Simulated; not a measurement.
# YCrO3: exchange against the Hubbard U, a fit and a prediction

How does one exchange coupling of YCrO3 follow the Hubbard U? One row of the series is withheld as a test of the fit.

Calculated with an electronic-structure code; PBEsol with U = 3.5 eV on Cr d; plane-wave spin-polarised DFT, collinear, default PAW files, exchange couplings from one run's states.

In doubt: couplings from runs with rigid moments are approximate, which bears on exchange couplings and what follows from them; warnings of the run leave room for a lower electronic state (in some of the runs), so energies may not be the lowest and differences between runs may mislead.

**1. The structure**

Symmetry: Pnma, No. 62, orthorhombic system. The conventional cell has a = 5.540 Å, b = 7.550 Å, c = 5.245 Å, α = 90.00°, β = 90.00°, γ = 90.00°. Y has 8 O at 2.23 to 2.66 Å nearest. Nearest to Cr lie 6 O at 1.98 to 2.00 Å. Nearest to O lie 2 Cr at 1.98 Å and 2 Y at 2.23 to 2.29 Å. Nearest to O lie 2 Cr at 1.99 to 2.00 Å and 3 Y at 2.27 to 2.66 Å. Farther neighbours and most contacts between anions are not listed.

**2. The reference run**

input.yaml

```yaml
crystal:
  lattice:
    - [5.5395879, 0.0, 0.0]
    - [0.0, 7.54985526, 0.0]
    - [0.0, 0.0, 10.49087172]
  atoms:
    - { symbol: "Y", position: [0.93178318, 0.75, 0.259156905] }
    - { symbol: "Y", position: [0.93178318, 0.75, 0.759156905] }
    - { symbol: "Y", position: [0.56821682, 0.25, 0.009156905] }
    - { symbol: "Y", position: [0.56821682, 0.25, 0.509156905] }
    - { symbol: "Y", position: [0.43178318, 0.75, 0.490843095] }
    - { symbol: "Y", position: [0.43178318, 0.75, 0.990843095] }
    - { symbol: "Y", position: [0.06821682, 0.25, 0.240843095] }
    - { symbol: "Y", position: [0.06821682, 0.25, 0.740843095] }
    - { symbol: Cr, position: [0.0, 0.5, 0.0], spin: 2.4 }
    - { symbol: Cr, position: [0.0, 0.5, 0.5], spin: -2.4 }
    - { symbol: Cr, position: [0.5, 0.0, 0.25], spin: 2.4 }
    - { symbol: Cr, position: [0.5, 0.0, 0.75], spin: -2.4 }
    - { symbol: Cr, position: [0.5, 0.5, 0.25], spin: -2.4 }
    - { symbol: Cr, position: [0.5, 0.5, 0.75], spin: 2.4 }
    - { symbol: Cr, position: [0.0, 0.0, 0.0], spin: -2.4 }
    - { symbol: Cr, position: [0.0, 0.0, 0.5], spin: 2.4 }
    - { symbol: O, position: [0.46350484, 0.25, 0.303960075] }
    - { symbol: O, position: [0.46350484, 0.25, 0.803960075] }
    - { symbol: O, position: [0.03649516, 0.75, 0.053960075] }
    - { symbol: O, position: [0.03649516, 0.75, 0.553960075] }
    - { symbol: O, position: [0.96350484, 0.25, 0.446039925] }
    - { symbol: O, position: [0.96350484, 0.25, 0.946039925] }
    - { symbol: O, position: [0.53649516, 0.75, 0.196039925] }
    - { symbol: O, position: [0.53649516, 0.75, 0.696039925] }
    - { symbol: O, position: [0.30244933, 0.44474347, 0.096404235] }
    - { symbol: O, position: [0.30244933, 0.44474347, 0.596404235] }
    - { symbol: O, position: [0.19755067, 0.55525653, 0.346404235] }
    - { symbol: O, position: [0.19755067, 0.55525653, 0.846404235] }
    - { symbol: O, position: [0.80244934, 0.05525653, 0.153595765] }
    - { symbol: O, position: [0.80244934, 0.05525653, 0.653595765] }
    - { symbol: O, position: [0.69755066, 0.94474347, 0.403595765] }
    - { symbol: O, position: [0.69755066, 0.94474347, 0.903595765] }
    - { symbol: O, position: [0.69755066, 0.55525653, 0.403595765] }
    - { symbol: O, position: [0.69755066, 0.55525653, 0.903595765] }
    - { symbol: O, position: [0.80244934, 0.44474347, 0.153595765] }
    - { symbol: O, position: [0.80244934, 0.44474347, 0.653595765] }
    - { symbol: O, position: [0.19755067, 0.94474347, 0.346404235] }
    - { symbol: O, position: [0.19755067, 0.94474347, 0.846404235] }
    - { symbol: O, position: [0.30244933, 0.05525653, 0.096404235] }
    - { symbol: O, position: [0.30244933, 0.05525653, 0.596404235] }
magnetization:
  spin_polarized: true
kpoints:
  mp_grid: { grid: [4, 4, 2] }
  band_path:
    path:
      - [0.0, 0.0, 0.0]
      - [0.5, 0.0, 0.0]
      - [0.5, 0.5, 0.0]
      - [0.0, 0.0, 0.0]
      - [0.0, 0.0, 0.5]
      - [0.5, 0.5, 0.5]
      - [0.0, 0.5, 0.0]
    npoints: 11
hamiltonian:
  xc: pbesol
  hubbard:
    sites: [{ species: Cr, l: d, u_eff: 3.5, starting_ns: occupation_matrices }]
    projectors: ortho-atomic
scf:
  occupations: { method: fermi_dirac, width: 0.1 }
  lower_state_search: "off"
output:
  write_bands: true
  eigenstates:
    nscf_kmesh: { grid: [6, 4, 3] }
    top_band: c344
    exchange_couplings: { magnetic: [{ species: Cr }], moments: rigid }
checkpoint:
  read: ground.run
```

Started as:

```
$ dft run input.yaml --threads 32 --pin off --max-ram 92160MiB --backend cuda --events-out ev --progress --plain --runs-dir out --max-vram 78GiB
```

Numbers of over 12 decimals in the logs are rounded to 6 here.

Log:

```text
Warning: crystal.symmetry: narrowed to the stabiliser of the occupation matrices — unitary ops 4 → 2, anti-unitary 4 → 2; lowered by the specified shells (site 8, l: d), (site 9, l: d), (site 10, l: d), (site 11, l: d), (site 12, l: d), (site 13, l: d), (site 14, l: d), (site 15, l: d); largest admitted image defect 1.7e-8, smallest excluded 2.2e-5 — at a rounding scale rather than a splitting's, so precision (not ph [...]
[...]
k-point 17 ↓: bands = ["-60.4401", "-60.4401", "-60.4400", "-60.4400", "-57.4779", "-57.4779", "-57.4779", "-57.4779", "-31.9229", "-31.9229", "-31.9229", "-31.9229", "-31.9055", "-31.9055", "-31.9055", "-31.9055", "-31.8722", "-31.8722", "-31.8721", "-31.8721", "-29.0574", "-29.0574", "-29.0574", "-29.0574", "-28.9977", "-28.9977", "-28.9977", "-28.9977", "-28.9645", "-28.9645", "-28.9645", "-28.9645", "-28.8540", [...]
Occupation matrices written to <dir>
[key lines of the parts left out:]
SCF converged after 12 iterations
```

The job ended after 30 s (1 × NVIDIA GB200 with 32 threads of Arm Neoverse V2, shared host; peak memory 5.2 GiB; 8.2 min of CPU time).

The state is antiferromagnetic, the couplings are taken by the formula for rigid moments, and E = −Σ J_ij e_i·e_j over ordered pairs of unit vectors. The series follows the Cr–Cr pairs at 3.81 Å that are the strongest in this run. The other runs read the same saved state with another U_eff and converge it again.

**3. The series**

| U (eV) | J (meV) | mean-field temperature (K) | largest moment (μB) | cheapest rotation on the mesh | gap |
| --- | --- | --- | --- | --- | --- |
| 0 | -4.423 | 180 | 2.25 | negative | open |
| 2.1 | ? | ? | ? | ? | ? |
| 3.5 | -1.704 | 68.6 | 2.40 | negative | open |
| 4.9 | -1.205 | 48.9 | 2.44 | negative | open |

The cheapest rotation is the lowest energy of a small turn of the moments; a negative one marks a state that is not the lowest by its couplings. Wanted: J at U = 2.1 eV.

**4. The fit**

As a first guess: antiferromagnetic exchange by virtual hops, direct or through an anion, goes as t²/(U + Δ) in its simplest form, with a hopping t and an offset Δ that U does not change. Then 1/|J| is a straight line in U: 1/|J| = a + b U.

| x = U | y = 1/\|J\| | x − x̄ | y − ȳ | fit |
| --- | --- | --- | --- | --- |
| 0 | 0.2261 | -2.80 | -0.322 | 0.2134 |
| 3.5 | 0.5869 | 0.700 | 0.0392 | 0.6311 |
| 4.9 | 0.8299 | 2.1 | 0.282 | 0.7982 |

With x̄ = 2.800 and ȳ = 0.5476, least squares gives b = Σ(x − x̄)(y − ȳ)/Σ(x − x̄)² = 0.1193 and a = ȳ − b x̄ = 0.2134. At x = 2.1 the line gives y = 0.4641, so J = -2.15 meV.

**5. Outcome**

| Quantity | Value |
| --- | --- |
| J predicted by the fit | -2.15 meV |
| J of the withheld run | -2.46 meV |
| mean-field temperature of the withheld run | 99.0 K |
| largest moment of the withheld run | 2.35 μB |
| its cheapest rotation and gap | negative, open |

**Reading.** The fit predicts -2.15 meV, and the withheld run gave -2.46 meV: a miss of 12 %. The line holds the rows used within 8 % of J. No offset Δ is read from this fit. In 4 of the 4 runs the program gave no Tyablikov temperature (state not lowest). In every row the state is not the lowest by its own couplings, so another order may lie lower. Where the cheapest rotation is negative the state is not the lowest by its own couplings, or nearly so, and the mean-field temperature can be that of another order; the fit is made on J alone.

What this leaves open: Leaving out the upper third of the empty bands moves the rigid couplings by up to 5.0 % in these runs, a measure of how firm the rows are. Couplings at rigid moments can miss size and sign. Temperatures are mean-field values for classical spins, which lie above the model's own transition. Against total energies, these couplings put the other orders at 1.8 meV («antiferro q=(1/2,0,1/2) +−+−+−−+», self-consistent 0.50), 4.3 meV («antiferro q=(1/2,0,1/2) +−+−+−+−», self-consistent 2.3), 6.2 meV («antiferro +−+−», self-consistent 4.4) and 12 meV («ferro ++++», self-consistent 8.4) a magnetic atom above «antiferro q=(0,0,1/2) +−+−−+−+» (free energies at a smearing of 0.1 eV; pairs out to 6.7 Å, the last 1 Å of which moves the sums by up to 0.093 meV; q in fractions of the reciprocal vectors of the smallest cell). The cell is a computed entry of a database, at its computed volume; whether it is the phase that this substance takes at low temperature was not checked, so the results belong to this structure alone. The program's own search for lower states was off in the run that this rests on.

[Logs and program files are shortened in this print: banners, set-up blocks, solver, clock and traceback lines can be left out without a mark of their own.]

[Logs are printed without paths, hosts, clocks, repeated set-up lines and the standing remarks that a program may print on its own settings, such as how far it seeks lower states.]

[Hosts, paths, dates, database ids (printed as entryN), source tags and the programs' standing remarks are cut or masked in the printed files.]

[Where a cell is said to come from a database of computed structures, the database is the Materials Project.]
